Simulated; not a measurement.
# Starting-point dependence of the GW gap of FeS2 (Pa-3)

One-shot GW is not self-consistent; how far does the start matter for FeS2 (Pa-3)?

Calculated with an electronic-structure code; G0W0 on several functionals, plane waves, PAW.

In doubt: one-shot GW on d or f shells is unsure, so the values of those runs are not to be relied on; masses and optical values from hybrid runs of this build are listed as unsure (step 4), which bears on the screening that GW takes from such a start.

## 1. Set-up

Symmetry: Pa-3, No. 205, cubic system. Conventional cell: a = 5.418 Å, b = 5.418 Å, c = 5.418 Å, α = 90.00°, β = 90.00°, γ = 90.00°. Nearest to Fe lie 6 S at 2.26 Å. S has 1 S at 2.16 Å and 3 Fe at 2.26 Å nearest. Farther neighbours and most contacts between anions are not listed.

The cell and positions come from the Crystallography Open Database and are kept as given unless a step says otherwise. The default PAW set here is soft_2. Its files were made with PBE.

## 2. G0W0 on LDA

G0W0 replaces the xc potential by the self-energy, built once from these orbitals. Only a window of levels is corrected, while the sums run over the empty bands that the input names.

This step: G0W0 on LDA, plane waves, PAW.

Input file input.yaml:

```yaml
crystal:
  lattice:
    - [5.4178, 0.0, 0.0]
    - [0.0, 5.4178, 0.0]
    - [0.0, 0.0, 5.4178]
  atoms:
    - { symbol: Fe, position: [0.0, 0.0, 0.0] }
    - { symbol: Fe, position: [0.5, 0.0, 0.5] }
    - { symbol: Fe, position: [0.5, 0.5, 0.0] }
    - { symbol: Fe, position: [0.0, 0.5, 0.5] }
    - { symbol: S, position: [0.38482, 0.38482, 0.38482] }
    - { symbol: S, position: [0.11518, 0.61518, 0.88482] }
    - { symbol: S, position: [0.88482, 0.11518, 0.61518] }
    - { symbol: S, position: [0.61518, 0.88482, 0.11518] }
    - { symbol: S, position: [0.61518, 0.61518, 0.61518] }
    - { symbol: S, position: [0.88482, 0.38482, 0.11518] }
    - { symbol: S, position: [0.11518, 0.88482, 0.38482] }
    - { symbol: S, position: [0.38482, 0.11518, 0.88482] }
kpoints:
  mp_grid: { grid: [4, 4, 4] }
hamiltonian:
  xc: lda
scf:
  occupations: { method: fixed }
gw:
  n_empty_bands: 872
  ecut_chi: 180.0
  qp_bands: [v4, c4]
  qp_kpoints: band_edges
  screening: { model: contour_deformation }
```

Run with:

```sh
dft run input.yaml --threads 3 --pin off --max-ram 92160MiB --backend cuda --events-out ev --progress --plain --runs-dir out --devices 1 --max-vram 13GiB
```

Numbers of over 12 decimals in the logs are rounded to 6 here.

Output:

```text
GPUs: using 1 of 1 available (devices: 1).
Engine: dft, x86_64-unknown-linux-gnu
Pseudopotentials: kind: paw
Pseudopotential: Fe, paw, valence charge 16, recommended cutoff 420 eV (normal), Fe.paw
Pseudopotential: S, paw, valence charge 6, recommended cutoff 420 eV (normal), S.paw
Functional definition: SPW92
  exchange = slater_x
  correlation = pw_c
device memory: the entry about to start is reckoned to put 3.4 GiB on a device that reports 56.6 GiB free (of which the cap on the GPU budget leaves the run 13.0 GiB)
GPU FFT provider: cuFFT
GPU libraries: cuBLAS 13.8.2, cuFFT 12.4.0, cuSOLVER 12.3.4
Crystal: 12 atoms, lattice volume = 159.026 Å³
Basis set: ecut = 420 eV, 3071 PW (Γ)
Bands: 68, of which v1, the nominal top of the filled ones, is band 56 counted from 1 (55 counted from 0)
Symmetry: 24 space group operations
Space group: Pa-3 (ITA 205), of the structure as read, at distance tolerance 5.4e-5 Å
k-points: 11 of 64
Non-local potential: Fe, projectors of the file, l = 0: 3, l = 1: 2, l = 2: 3, l = 3: 1
Non-local potential: S, projectors of the file, l = 0: 2, l = 1: 2, l = 2: 2
PAW form: soft (Blöchl's): semilocal exchange-correlation on the pseudo side does not see the compensation charge
PAW frozen core: Fe, regenerated for the run's functional, and the local potential with it (the file was generated under x = pbe(κ = 0.804, μ = 0.219515), c = pbe(β = 0.066725))
PAW frozen core: S, regenerated for the run's functional, and the local potential with it (the file was generated under x = pbe(κ = 0.804, μ = 0.219515), c = pbe(β = 0.066725))
PAW one-centre angular grid: Fe, 590 points (default); XC on 64 Gauss nodes
PAW one-centre angular grid: S, 110 points (default); XC on 64 Gauss nodes
Initial density: superposition of atomic densities (neutral atoms: chi_scale 0, normalization atom), corrected by the library's trained network
Initial wavefunctions: pseudopotential atomic-orbital guess
GPU buffer pool allocated for 64000 grid points (all kernels)
GPU transforms: local potential and band sums: pruned to the plane-wave sphere, on 40×40×40
Functional: x = slater, c = lda
SCF iter   1: F=—  HF=-24645.209544 eV  |F-HF|=—  |Δ(HF+E_count)|=         —  Δρ=1.05e-2  dr2=7.86e-2  ethr=1.77e-3  ⟨swp⟩=4.8  Hψ=2425  notcnv=0  defer=95
preconditioner: auto → Resta (q_TF=auto, 2.573 Å⁻¹)  ε∞=13.5  [insulator: Δε(μ)=0.614 eV  Ē_g=7.459 eV  n_scr=32 (ndim 8)  ℏωp=26.3 eV  f_vac=0.000  ε∞_Penn≈13.5]
SCF iter   2: F=—  HF=-24645.191661 eV  |F-HF|=—  |Δ(HF+E_count)|=   1.79e-2  Δρ=7.68e-3  dr2=3.44e-2  ethr=7.02e-5  ⟨swp⟩=2.0  Hψ=900  notcnv=0  defer=101
SCF iter   3: F=—  HF=-24645.198235 eV  |F-HF|=—  |Δ(HF+E_count)|=   6.57e-3  Δρ=8.90e-3  dr2=1.28e-1  ethr=3.07e-5  ⟨swp⟩=3.0  Hψ=1368  notcnv=0  defer=100  recentre
SCF iter   4: F=—  HF=-24645.184212 eV  |F-HF|=—  |Δ(HF+E_count)|=   1.40e-2  Δρ=1.18e-3  dr2=9.54e-4  ethr=3.07e-5  ⟨swp⟩=2.6  Hψ=999  notcnv=0  defer=97
SCF iter   5: F=—  HF=-24645.184074 eV  |F-HF|=—  |Δ(HF+E_count)|=   1.37e-4  Δρ=2.80e-4  dr2=7.50e-5  ethr=8.51e-7  ⟨swp⟩=1.4  Hψ=758  notcnv=0  defer=96
SCF iter   6: F=—  HF=-24645.184065 eV  |F-HF|=—  |Δ(HF+E_count)|=   9.12e-6  Δρ=1.22e-4  dr2=1.99e-5  ethr=6.69e-8  ⟨swp⟩=2.6  Hψ=1203  notcnv=0  defer=69
SCF iter   7: F=—  HF=-24645.184064 eV  |F-HF|=—  |Δ(HF+E_count)|=   9.36e-7  Δρ=4.44e-5  dr2=2.91e-6  ethr=1.78e-8  ⟨swp⟩=1.5  Hψ=698  notcnv=0  defer=69
SCF iter   8: F=-24645.184064 eV  HF=-24645.184064 eV  |F-HF|=8.27e-9  |Δ(HF+E_count)|=   2.95e-7  Δρ=2.97e-6  dr2=9.41e-9  ethr=8.93e-11  ⟨swp⟩=7.9  Hψ=3304  notcnv=0
SCF 1 converged in 8 iterations: F = -24645.184064 eV  dr2 = 9.41e-9
  greatest PAW one-centre occupation: 1.001 electrons in one spin orbital (limit 2), on the Fe atom at site 3 (counted from 0), in its partial waves of l = 1
device memory: the entry about to start is reckoned to put 4.3 GiB (of the 4.4 GiB reckoned in all, the device holds 0.1 GiB already) on a device that reports 56.4 GiB free (of which the cap on the GPU budget leaves the run 13.0 GiB)
NSCF: frozen V_eff on 11 k-points
the band table was solved once the SCF had ended and its energy, with any forces and stress, was formed, with the checks that follow a solve (2680 applications of the Hamiltonian). They found nothing against the state; the energy, forces and stress were not computed again (output.eigenvalues in the input reference)
device memory: the entry about to start is reckoned to put 6.7 GiB on a device that reports 56.2 GiB free (of which the cap on the GPU budget leaves the run 13.0 GiB)
NSCF: frozen V_eff on 11 k-points
G₀W₀ screening: q 1/11
[... further progress lines ...]
SCF converged after 8 iterations
Free energy (F): -24645.184064 eV
Harris-Foulkes:  -24645.184064 eV  (|F-HF|=8.27e-9)
Internal energy: -24645.184064 eV  (E = F + TS)
E sigma→0 (E₀):  -24645.184064 eV
Fermi energy:    12.449986 eV
--- Per-component energies (eV) ---
  E_band       = -943.337179
  E_kinetic    = 2294.664674
  E_local      = -11988.015949  (includes V_loc(G=0)·N_el)
  E_nonlocal   = 1107.647910
  E_hartree    = 5096.518636
  E_xc         = -1251.829087
  E_vxc        = -1325.948652  (∫ρ·V_xc dr)
  E_paw        = -9764.205205  (= ΣΔE_a)
  E_vpaw       = -1224.717044  (= ΣTr[D̂ρ^β])
  E_aug_tail   = 0.003331  (compensation charges beyond the density's cutoff)
  E_ewald      = -10142.800096
  E_core_change = 2.831723  (= ΣΔE_core)
  E_smearing   = -0.000000  (= −TS)
  E_closure    = 0.000000  (closes the sum)
  Σ components = -24645.184064   (vs F -24645.184064, Δ=0.00e0)
--- Band table (eV; the first three rows and the last of 11) ---
  k-point 0: bands = [... 52 lower, 12.1443, 12.1443, 12.1443, 12.4197, 13.0059, 13.9344, 13.9344, 13.9344, ... 8 higher]
  k-point 1: bands = [... 52 lower, 12.1374, 12.2105, 12.2990, 12.4461, 13.5376, 13.8131, 13.9520, 14.0891, ... 8 higher]
  k-point 2: bands = [... 52 lower, 12.3071, 12.3071, 12.4449, 12.4449, 13.9201, 13.9201, 14.1351, 14.1351, ... 8 higher]
  k-point 10: bands = [... 52 lower, 12.1047, 12.1047, 12.1047, 12.1047, 13.7958, 13.7958, 13.7958, 13.7958, ... 8 higher]
--- G₀W₀: contour deformation, 8 samples at zero and on the imaginary axis and 2 off it, 64 q-points, 872 empty bands' worth ---
  eigenvalues of the whole cell's RPA ε∞ on this k-mesh (on a slab, of 1 + 4πα/V) = 21.6098, 21.6098, 21.6098; static W/v taken at q = 0 is 0.046275
  bands read: the sum over 928 bands ends inside a degenerate multiplet in 2 slots, whose members it reads at an even weight; the widest, k=0: bands 928 to 930 (counted from 1) at 1/3 each
  gw.qp_kpoints: band_edges: 11 of 11 stored k-points solved, in 1 pass; an edge of the gap read off the rows below is read off those points alone
    ik  band        ε_KS         Σx   Σc(E_QP)       V_xc       Z   E_QP_lin       E_QP  E_QP is
     0    53     12.1443   -34.4009     5.4642   -29.7318  0.6274    12.9188    12.9395  root
     0    54     12.1443   -34.4009     5.4642   -29.7318  0.6274    12.9188    12.9395  root
     0    55     12.1443   -34.4009     5.4642   -29.7318  0.6274    12.9188    12.9395  root
     0    56     12.4197   -35.2499     6.0287   -30.0080  0.6273    13.1868    13.2066  root
     0    57     13.0059   -10.5201    -3.8564   -14.5736  0.7643    13.2034    13.2029  root
     0    58     13.9344   -25.6605    -3.8962   -30.4930  0.6609    14.8965    14.8707  root
     0    59     13.9344   -25.6605    -3.8962   -30.4930  0.6609    14.8965    14.8707  root
     0    60     13.9344   -25.6605    -3.8962   -30.4930  0.6609    14.8965    14.8707  root
     1    53     12.1374   -34.1523     5.3471   -29.5995  0.6285    12.9113    12.9317  root
     1    54     12.2105   -32.9369     4.6847   -29.0250  0.6388    12.9660    12.9833  root
     1    55     12.2990   -32.1718     4.4582   -28.4356  0.6468    13.0068    13.0211  root
     1    56     12.4461   -34.5839     5.7718   -29.5708  0.6328    13.1871    13.2048  root
     1    57     13.5376   -16.8031    -3.5016   -20.8333  0.7196    14.0704    14.0662  root
     1    58     13.8131   -24.4133    -4.0367   -29.3575  0.6694    14.7417    14.7206  root
     1    59     13.9520   -24.3900    -4.1828   -29.4781  0.6667    14.8815    14.8573  root
     1    60     14.0891   -22.4382    -4.1465   -27.3855  0.6764    14.9089    14.8898  root
     2    53     12.3071   -32.5562     5.0225   -28.2468  0.6398    13.0044    13.0201  root
     2    54     12.3071   -32.5562     5.0225   -28.2468  0.6398    13.0044    13.0201  root
     2    55     12.4449   -32.7165     4.8359   -28.5926  0.6479    13.1435    13.1569  root
     2    56     12.4449   -32.7165     4.8359   -28.5926  0.6479    13.1435    13.1569  root
     2    57     13.9201   -20.5564    -4.9233   -26.2689  0.6868    14.7264    14.7093  root
     2    58     13.9201   -20.5564    -4.9233   -26.2689  0.6868    14.7264    14.7093  root
     2    59     14.1351   -22.2169    -3.3821   -26.3394  0.6825    14.8903    14.8755  root
     2    60     14.1351   -22.2169    -3.3821   -26.3394  0.6825    14.8903    14.8755  root
[...]
10    53     12.1047   -33.8048     5.5730   -29.0074  0.6237    12.8584    12.8803  root
    10    54     12.1047   -33.8048     5.5730   -29.0074  0.6237    12.8584    12.8803  root
    10    55     12.1047   -33.8048     5.5730   -29.0074  0.6237    12.8584    12.8803  root
    10    56     12.1047   -33.8048     5.5730   -29.0074  0.6237    12.8584    12.8803  root
    10    57     13.7958   -24.6321    -4.7168   -30.3365  0.6673    14.8094    14.7835  root
    10    58     13.7958   -24.6321    -4.7168   -30.3365  0.6673    14.8094    14.7835  root
    10    59     13.7958   -24.6321    -4.7168   -30.3365  0.6673    14.8094    14.7835  root
    10    60     13.7958   -24.6321    -4.7168   -30.3365  0.6673    14.8094    14.7835  root
```

Elapsed: 65 s, on 1 × NVIDIA H100 80GB HBM3 (shared by 6 runs) with 3 threads of AMD EPYC 7R13 (Zen 3), shared host; peak memory 3.5 GiB; 90 s of CPU time.

In the SCF lines HF is the Harris–Foulkes energy and dr2 the Hartree energy of the density residual, in eV; the loop may stop once dr2 is under the threshold and the program's other checks hold. Hψ counts applications of the Hamiltonian.

Numbers from this step:

```yaml
bands_summed: 928
rpa_eps_infinity_on_this_mesh_eigenvalues: 21.61, 21.61, 21.61
plane_waves_in_the_screening_matrix: 895
q_points_in_the_mesh: 64
g0w0_gap_on_the_mesh: -0.003684 eV
k_of_the_valence_top: 0, 0, 0
k_of_the_conduction_bottom: 0, 0, 0
starting_gap_on_the_mesh: 0.5559 eV
z_at_the_valence_top: 0.6273
z_at_the_conduction_bottom: 0.7643
least_direct_g0w0_gap_on_the_computed_points: -0.003684 eV
```

The gap on the mesh goes from 0.56 eV to 0.00 eV, a correction of −0.56 eV, though a band edge has moved to another state.

## 3. G0W0 on PBE

One-shot GW remembers its start. Another functional's orbitals and levels show by how much.

This step: G0W0 on PBE, plane waves, PAW.

Edit input.yaml of step 2 so:

```diff
@@ -21,3 +21,3 @@
 hamiltonian:
-  xc: lda
+  xc: pbe
 scf:
```

Output:

```text
GPUs: using 1 of 1 available (devices: 1).
[...]
GPU FFT provider: cuFFT
GPU libraries: cuBLAS 13.8.2, cuFFT 12.4.0, cuSOLVER 12.3.4
Crystal: 12 atoms, lattice volume = 159.026 Å³
Basis set: ecut = 420 eV, 3071 PW (Γ)
Bands: 68, of which v1, the nominal top of the filled ones, is band 56 counted from 1 (55 counted from 0)
[... 1 set-up line as in the run before ...]
[...]
k-points: 11 of 64
[...]
GPU buffer pool allocated for 64000 grid points (all kernels)
[...]
SCF iter   1: F=—  HF=-25144.685987 eV  |F-HF|=—  |Δ(HF+E_count)|=         —  Δρ=3.95e-3  dr2=8.04e-3  ethr=1.77e-3  ⟨swp⟩=4.8  Hψ=2434  notcnv=0  defer=95
[...]
SCF iter   8: F=-25144.681812 eV  HF=-25144.681812 eV  |F-HF|=1.03e-8  |Δ(HF+E_count)|=  2.69e-10  Δρ=3.03e-6  dr2=1.18e-8  ethr=8.93e-11  ⟨swp⟩=8.8  Hψ=2701  notcnv=0
SCF 1 converged in 8 iterations: F = -25144.681812 eV  dr2 = 1.18e-8
[...]
NSCF: frozen V_eff on 11 k-points
[...]
G₀W₀ screening: q 1/11
[... further progress lines ...]
SCF converged after 8 iterations
Free energy (F): -25144.681812 eV
[...]
Internal energy: -25144.681812 eV  (E = F + TS)
E sigma→0 (E₀):  -25144.681812 eV
Fermi energy:    12.705248 eV
[...]
--- Band table (eV; the first three rows and the last of 11) ---
  k-point 0: bands = [... 52 lower, 12.4090, 12.4090, 12.4090, 12.6738, 13.3091, 14.2667, 14.2667, 14.2667, ... 8 higher]
  k-point 1: bands = [... 52 lower, 12.4047, 12.4890, 12.5670, 12.6997, 13.8442, 14.1520, 14.2912, 14.4166, ... 8 higher]
  k-point 2: bands = [... 52 lower, 12.5728, 12.5728, 12.7026, 12.7026, 14.2724, 14.2724, 14.4401, 14.4401, ... 8 higher]
  k-point 10: bands = [... 52 lower, 12.3706, 12.3706, 12.3706, 12.3706, 14.1663, 14.1663, 14.1663, 14.1663, ... 8 higher]
[...]
0    53     12.4090   -31.3294     3.2851   -28.6360  0.6517    12.9922    13.0007  root
     0    54     12.4090   -31.3294     3.2851   -28.6360  0.6517    12.9922    13.0007  root
     0    55     12.4090   -31.3294     3.2851   -28.6360  0.6517    12.9922    13.0007  root
     0    56     12.6738   -35.5185     6.2825   -29.8426  0.6281    13.2682    13.2804  root
     0    57     13.3091   -10.4776    -3.8073   -14.2977  0.7657    13.3218    13.3218  root
     0    58     14.2667   -25.3563    -4.0876   -30.1981  0.6618    15.0357    15.0209  root
     0    59     14.2667   -25.3563    -4.0876   -30.1981  0.6618    15.0357    15.0209  root
     0    60     14.2667   -25.3563    -4.0876   -30.1981  0.6618    15.0357    15.0209  root
[...]
10    57     14.1663   -24.3721    -4.8732   -30.0222  0.6675    14.9577    14.9431  root
    10    58     14.1663   -24.3721    -4.8732   -30.0222  0.6675    14.9577    14.9431  root
    10    59     14.1663   -24.3721    -4.8732   -30.0222  0.6675    14.9577    14.9431  root
    10    60     14.1663   -24.3721    -4.8732   -30.0222  0.6675    14.9577    14.9431  root
```

Elapsed: 1.9 min, on 1 × NVIDIA H100 80GB HBM3 (shared by 6 runs) with 3 threads; peak memory 3.5 GiB.

This step gave:

```
bands summed                                 : 928
RPA ε∞ on this mesh (eigenvalues)            : 19.91, 19.91, 19.91
plane waves in the screening matrix          : 895
q-points in the mesh                         : 64
G0W0 gap on the mesh                         : 0.04149 eV
k of the valence top                         : 0, 0, 0
k of the conduction bottom                   : 0, 0, 0
starting gap on the mesh                     : 0.6039 eV
Z at the valence top                         : 0.6281
Z at the conduction bottom                   : 0.7657
least direct G0W0 gap on the computed points : 0.04149 eV
```

Against the run with 4×4×4 mesh, 872 empty bands, screening to 180 eV on LDA, the gap moves by +0.05 eV, while the start moved by +0.05 eV.

## 4. G0W0 on HSE06

This step: G0W0 on HSE06, plane waves, PAW.

Edit input.yaml of step 3 so:

```diff
@@ -21,3 +21,3 @@
 hamiltonian:
-  xc: pbe
+  xc: hse06
 scf:
```

Output:

```text
GPUs: using 1 of 1 available (devices: 1).
[...]
davidson cushion auto → on  (no smearing: the cushion is to keep the highest requested band from converging to the state above it; pin scf.eigensolver.cushion to override)
[...]
GPU FFT provider: cuFFT
GPU libraries: cuBLAS 13.8.2, cuFFT 12.4.0, cuSOLVER 12.3.4
Crystal: 12 atoms, lattice volume = 159.026 Å³
Basis set: ecut = 420 eV, 3071 PW (Γ)
[...]
0    59     15.2077   -21.3486    -6.1312   -27.8027  0.7249    15.5319    15.5306  root
     0    60     15.2077   -21.3486    -6.1312   -27.8027  0.7249    15.5319    15.5306  root
[...]
10    57     15.2338   -21.0268    -5.7455   -27.1027  0.7330    15.5655    15.5642  root
    10    58     15.2338   -21.0268    -5.7455   -27.1027  0.7330    15.5655    15.5642  root
    10    59     15.2338   -21.0268    -5.7455   -27.1027  0.7330    15.5655    15.5642  root
    10    60     15.2338   -21.0268    -5.7455   -27.1027  0.7330    15.5655    15.5642  root
[key lines of the parts left out:]
Free energy (F): -25141.394729 eV
Fermi energy:    11.414227 eV
```

Wall time 3.7 min (1 × NVIDIA H100 80GB HBM3 (shared by 6 runs) with 3 threads); peak memory 3.9 GiB.

This step gave:

* bands summed: 928
* RPA ε∞ on this mesh (eigenvalues): 8.561, 8.561, 8.561
* plane waves in the screening matrix: 895
* G0W0 gap on the mesh: 1.043 eV
* k of the valence top: 0, 0, 0
* k of the conduction bottom: 0, 0, 0
* starting gap on the mesh: 2.210 eV
* least direct G0W0 gap on the computed points: 1.043 eV

Against the run with 4×4×4 mesh, 872 empty bands, screening to 180 eV on PBE, the gap moves by +1.00 eV, while the start moved by +1.61 eV.

## 5. Side by side

All on the 4×4×4 mesh with 872 empty bands and screening to 180 eV. Times are wall times on 1 × NVIDIA H100 80GB HBM3 (shared by 6 runs) with 3 threads of AMD EPYC 7R13 (Zen 3), shared host, good to a factor of about two.

| start | starting gap (eV) | shift (eV) | G0W0 gap (eV) | RPA ε∞ (harmonic mean) | Z (valence, conduction) | time |
| --- | --- | --- | --- | --- | --- | --- |
| LDA | 0.56 | −0.56 | 0.00 | 21.61 | 0.63, 0.76 | 65 s |
| PBE | 0.60 | −0.56 | 0.04 | 19.91 | 0.63, 0.77 | 1.9 min |
| HSE06 | 2.21 | −1.17 | 1.04 | 8.56 | 0.72, 0.81 | 3.7 min |

How the two edges are built up, in eV (the quasiparticle level is the starting level plus Σx plus Σc less Vxc):

| run | edge | start | Σx | Σc | Vxc | Z | QP |
| --- | --- | --- | --- | --- | --- | --- | --- |
| LDA | valence top | 12.42 | -35.25 | 6.03 | -30.01 | 0.63 | 13.21 |
| LDA | conduction bottom | 13.01 | -10.52 | -3.86 | -14.57 | 0.76 | 13.20 |
| PBE | valence top | 12.67 | -35.52 | 6.28 | -29.84 | 0.63 | 13.28 |
| PBE | conduction bottom | 13.31 | -10.48 | -3.81 | -14.30 | 0.77 | 13.32 |
| HSE06 | valence top | 11.41 | -33.42 | 4.71 | -29.85 | 0.72 | 12.56 |
| HSE06 | conduction bottom | 13.62 | -9.70 | -3.99 | -13.68 | 0.81 | 13.60 |

For a hybrid start, Vxc holds its share of exact exchange. Where G0W0 reorders the edges (LDA and PBE), the two states listed lie further apart at the start than the starting gap.

## 6. Results

| Item | Value |
| --- | --- |
| G0W0@LDA | 0.00 eV (start 0.56 eV) |
| G0W0@PBE | 0.04 eV (start 0.60 eV) |
| G0W0@HSE06 | 1.04 eV (start 2.21 eV) |
| known limits | not at the basis limit; no spin polarisation; d states lean on the start; coarse k mesh |

The starting gaps span 1.65 eV and the G0W0 gaps 1.05 eV. Between LDA and HSE06, 1.05 eV of the 1.65 eV survives, 63 %. HSE06 screens less than LDA (ε∞ 8.56 against 21.61). Of the 1.05 eV by which its G0W0 gap is higher, the correlation part gives +1.18 eV, and exchange with the one-particle terms, which follow the orbitals, −0.13 eV. On LDA, PBE and HSE06 the correction is negative: that start lies above its own G0W0 value. The smallest correction, −0.56 eV, is on LDA, the start nearest to reproducing itself, though another is as near within the errors. Bands and cutoff are finite, so the gap is not at the basis limit. The miss can reach some tenths of an eV and take either sign; the mesh is an error of its own. The 4×4×4 mesh is coarse for this cell (its supercell is 22 Å along the shortest edge). The RPA ε∞ on it, from the LDA start, is 21.61; such meshes misread the long-range screening, most where the gap is narrow. The runs have no spin polarisation. For a closed low-spin shell that is the natural state; where a d or f shell is open it is a constraint, and the gap is then not the crystal's own. With d states at the gap, one-shot GW leans hard on its start.

[Paths, hosts, dates, memory and timing lines, banners, echoed tables and standing remarks are left out of the program output.]

[Logs are printed without paths, hosts, clocks, repeated set-up lines and the standing remarks that a program may print on its own settings, such as how far it seeks lower states.]

[Runs of the session that timed out or met a known fault of the program may be left out.]

[Cells called generated may have been cut or substituted from an entry of the Crystallography Open Database or the Materials Project.]

[Hosts, paths, dates, database ids (printed as entryN), source tags and the programs' standing remarks are cut or masked in the printed files.]
